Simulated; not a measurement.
# Diamond (Fd-3m, 2 atoms a cell): given cell or relaxed cell?, part 2 of 2

Aim: gaps of Diamond (Fd-3m, 2 atoms a cell) at the database cell and after a full relaxation.

PBE, HSE06 and G0W0, plane waves, PAW. Known limits of the many-body steps: not at the basis limit.

So far. Step 2 (PBE bands at the given cell): The gap is indirect, with the least direct gap 1.45 eV higher. Step 4 (PBE at the relaxed cell): The gap is indirect, with the least direct gap 1.45 eV higher.

### Step 5. HSE06 at the relaxed cell

The screened hybrid is the usual rung above semilocal functionals: a quarter of exact exchange, cut off beyond a few ångström.

This step: DFT, HSE06, plane waves, PAW; PAW set soft_1.

The input, input.yaml:

```yaml
crystal:
  lattice:
    - [0.0, 1.7857609571, 1.7857609571]
    - [1.7857609571, 0.0, 1.7857609571]
    - [1.7857609571, 1.7857609571, 0.0]
  atoms:
    - { symbol: C, position: [0.0, 0.0, 0.0] }
    - { symbol: C, position: [0.25, 0.25, 0.25] }
kpoints:
  mp_grid: { grid: [8, 8, 8] }
  band_path:
    path:
      - [0.0, 0.0, 0.0]
      - [0.5, 0.0, 0.5]
      - [0.625, 0.25, 0.625]
      - [0.375, 0.375, 0.75]
      - [0.5, 0.5, 0.5]
      - [0.5, 0.25, 0.75]
      - [0.35, 0.0, 0.35]
    npoints: 1
hamiltonian:
  xc: hse06
  pseudopotentials: { kind: paw, paw: { folder: soft_1 } }
scf:
  occupations: { method: fixed }
  n_extra_bands: 4
output:
  eigenvalues: true
```

On the command line:

```sh
dft run input.yaml --threads 3 --pin off --max-ram 92160MiB --backend cuda --events-out ev --progress --plain --runs-dir out --devices 1 --max-vram 13GiB
```

Numbers of over 12 decimals in the logs are rounded to 6 here.

Output:

```text
[...]
GPUs: using 1 of 1 available (devices: 1).
[...]
davidson cushion auto → on  (no smearing: the cushion is to keep the highest requested band from converging to the state above it; pin scf.eigensolver.cushion to override)
[...]
GPU FFT provider: cuFFT
GPU libraries: cuBLAS 13.8.2, cuFFT 12.4.0, cuSOLVER 12.3.4
Crystal: 2 atoms, lattice volume = 11.389 Å³
Basis set: ecut = 420 eV, 229 PW (Γ)
[...]
Stability not checked: this state was not tested for a lower state beside it, because the functional holds exact exchange (a hybrid, or Hartree-Fock), whose exchange loop this test does not read (fock_operator; see scf.lower_state_search)
Free energy (F): -501.759539 eV
Frozen-core exchange: fock
[...]
Internal energy: -501.759539 eV  (E = F + TS)
E sigma→0 (E₀):  -501.759539 eV
Fermi energy:    12.655153 eV
[...]
--- Band table (eV; the first three rows and the last of 29) ---
[...]
```

It took 23 s on 1 × NVIDIA H100 80GB HBM3 (shared by 6 runs) with 3 threads of AMD EPYC 7R13 (Zen 3), shared host; peak memory 1 GiB.

Numbers from this step:

```
gap                  : 5.279 eV
valence top at       : Γ
conduction bottom at : k = (0.000, 0.375, 0.375)
least direct gap     : 6.964 eV
```

The gap stands +1.15 eV against PBE.

### Step 6. G0W0 at the relaxed cell

G0W0 replaces the xc potential by the self-energy, built once from these orbitals. Only a window of levels is corrected, while the sums run over the empty bands that the input names. This step takes PAW set soft_1 files.

This step: G0W0 on PBE, plane waves, PAW; PAW set soft_1.

The input, input.yaml:

```yaml
crystal:
  lattice:
    - [0.0, 1.7857609571, 1.7857609571]
    - [1.7857609571, 0.0, 1.7857609571]
    - [1.7857609571, 1.7857609571, 0.0]
  atoms:
    - { symbol: C, position: [0.0, 0.0, 0.0] }
    - { symbol: C, position: [0.25, 0.25, 0.25] }
kpoints:
  mp_grid: { grid: [8, 8, 8] }
hamiltonian:
  xc: pbe
  pseudopotentials: { kind: paw, paw: { folder: soft_1 } }
scf:
  occupations: { method: fixed }
gw:
  n_empty_bands: 33
  ecut_chi: 120
  qp_bands: [v2, c2]
  qp_kpoints: band_edges
  screening: { model: contour_deformation }
```

Output:

```text
GPUs: using 1 of 1 available (devices: 1).
[...]
GPU FFT provider: cuFFT
GPU libraries: cuBLAS 13.8.2, cuFFT 12.4.0, cuSOLVER 12.3.4
Crystal: 2 atoms, lattice volume = 11.389 Å³
Basis set: ecut = 420 eV, 229 PW (Γ)
Bands: 8, of which v1, the nominal top of the filled ones, is band 4 counted from 1 (3 counted from 0)
Symmetry: 48 space group operations
[...]
k-points: 29 of 512
[...]
1     6     19.7092   -10.1799    -5.1116   -16.5850  0.8263    21.0108    21.0027  root
[...]
28     3      4.9808   -20.7003     4.2898   -15.4355  0.7902     3.9965     4.0058  root
    28     4      4.9808   -20.7003     4.2898   -15.4355  0.7902     3.9965     4.0058  root
    28     5     23.8768    -7.7188    -6.0542   -14.8845  0.8191    24.9973    24.9883  root
    28     6     23.8768    -7.7188    -6.0542   -14.8845  0.8191    24.9973    24.9883  root
[key lines of the parts left out:]
SCF converged after 5 iterations
Free energy (F): -501.613993 eV
Fermi energy:    13.274975 eV
```

Elapsed: 19 s, on 1 × NVIDIA H100 80GB HBM3 (shared by 6 runs) with 3 threads; peak memory 0.96 GiB.

Numbers from this step:

```yaml
bands_summed: 37
rpa_eps_infinity_on_this_mesh_eigenvalues: 5.778, 5.778, 5.778
plane_waves_in_the_screening_matrix: 27
g0w0_gap_on_the_mesh: 5.321 eV
k_of_the_valence_top: 0, 0, 0
k_of_the_conduction_bottom: 0, 0.375, 0.375
starting_gap_on_the_mesh: 4.132 eV
least_direct_g0w0_gap_on_the_computed_points: 7.215 eV
```

The gap on the mesh goes from 4.13 eV to 5.32 eV, a correction of +1.19 eV. Between the two edge states, bare exchange in place of the xc potential would open the gap by 7.79 eV, and correlation takes back 6.60 eV.

### Step 7. G0W0 at the given cell

input.yaml, the sections that differ from step 6:

```yaml
crystal:
  lattice:
    - [0.0, 1.78337, 1.78337]
    - [1.78337, 0.0, 1.78337]
    - [1.78337, 1.78337, 0.0]
  atoms:
    - { symbol: C, position: [0.0, 0.0, 0.0] }
    - { symbol: C, position: [0.25, 0.25, 0.25] }
# kpoints, hamiltonian, scf, gw: as in step 6
```

Output:

```text
GPUs: using 1 of 1 available (devices: 1).
[...]
GPU FFT provider: cuFFT
GPU libraries: cuBLAS 13.8.2, cuFFT 12.4.0, cuSOLVER 12.3.4
Crystal: 2 atoms, lattice volume = 11.344 Å³
Basis set: ecut = 420 eV, 229 PW (Γ)
Bands: 8, of which v1, the nominal top of the filled ones, is band 4 counted from 1 (3 counted from 0)
Symmetry: 48 space group operations
[...]
k-points: 29 of 512
[...]
1     6     19.7965   -10.1919    -5.1111   -16.5994  0.8266    21.1010    21.0930  root
[...]
28     3      5.0186   -20.7255     4.2987   -15.4497  0.7904     4.0323     4.0416  root
    28     4      5.0186   -20.7255     4.2987   -15.4497  0.7904     4.0323     4.0416  root
    28     5     23.9675    -7.7279    -6.0540   -14.8953  0.8195    25.0900    25.0809  root
    28     6     23.9675    -7.7279    -6.0540   -14.8953  0.8195    25.0900    25.0809  root
[key lines of the parts left out:]
SCF converged after 5 iterations
Free energy (F): -501.613649 eV
Fermi energy:    13.347481 eV
```

Run time: 16 s. Hardware: 1 × NVIDIA H100 80GB HBM3 (shared by 6 runs) with 3 threads; peak memory 0.96 GiB; 12 s of CPU time.

This step gave:

```
bands summed                                 : 37
RPA ε∞ on this mesh (eigenvalues)            : 5.772, 5.772, 5.772
plane waves in the screening matrix          : 27
G0W0 gap on the mesh                         : 5.330 eV
k of the valence top                         : 0, 0, 0
k of the conduction bottom                   : 0, 0.375, 0.375
starting gap on the mesh                     : 4.141 eV
least direct G0W0 gap on the computed points : 7.228 eV
```

The gap on the mesh goes from 4.14 eV to 5.33 eV, a correction of +1.19 eV. Between the two edge states, bare exchange in place of the xc potential would open the gap by 7.80 eV, and correlation takes back 6.61 eV.

### Step 8. Together

G0W0 rows are gaps on the mesh, lowered by the amount that the mesh misses the start's edges, a rough step that assumes the same correction there.

| level | given cell (eV) | relaxed cell (eV) | change (eV) |
| --- | --- | --- | --- |
| PBE | 4.14 | 4.13 | −0.01 |
| HSE06 | - | 5.28 | - |
| G0W0@PBE | 5.33 | 5.32 | −0.01 |

### Step 9. Outcome

```yaml
volume_change: +0.4 %
pbe_given_cell: 4.14 eV
pbe_relaxed_cell: 4.13 eV
hse06_relaxed_cell: 5.28 eV
g0w0_pbe_relaxed_cell: 5.32 eV
g0w0_pbe_given_cell: 5.33 eV
known_limits: not at the basis limit
```

In words: Relaxation changes the volume by +0.4 % and the gap by −0.01 eV (PBE) and −0.01 eV (G0W0@PBE). Against experiment, by G0W0@PBE at the given cell: the gap of 5.33 eV lies −0.14 eV from the measured 5.47 eV (kind not stated, quoted 2024); the gap of 5.33 eV lies −0.17 eV from the measured 5.5 eV (kind not stated, quoted 2019). The calculation has static nuclei and no excitons; a measured gap holds zero-point and thermal motion, which mostly lowers it. Bands and cutoff are finite, so the gap is not at the basis limit. The miss can reach some tenths of an eV and take either sign; the mesh is an error of its own.

[Paths, hosts, dates, memory and timing lines, banners, echoed tables and standing remarks are left out of the program output.]

[Logs are printed without paths, hosts, clocks, repeated set-up lines and the standing remarks that a program may print on its own settings, such as how far it seeks lower states.]

[Runs of the session that timed out or met a known fault of the program may be left out.]

[Cells called generated may have been cut or substituted from an entry of the Crystallography Open Database or the Materials Project.]

[Hosts, paths, dates, database ids (printed as entryN), source tags and the programs' standing remarks are cut or masked in the printed files.]
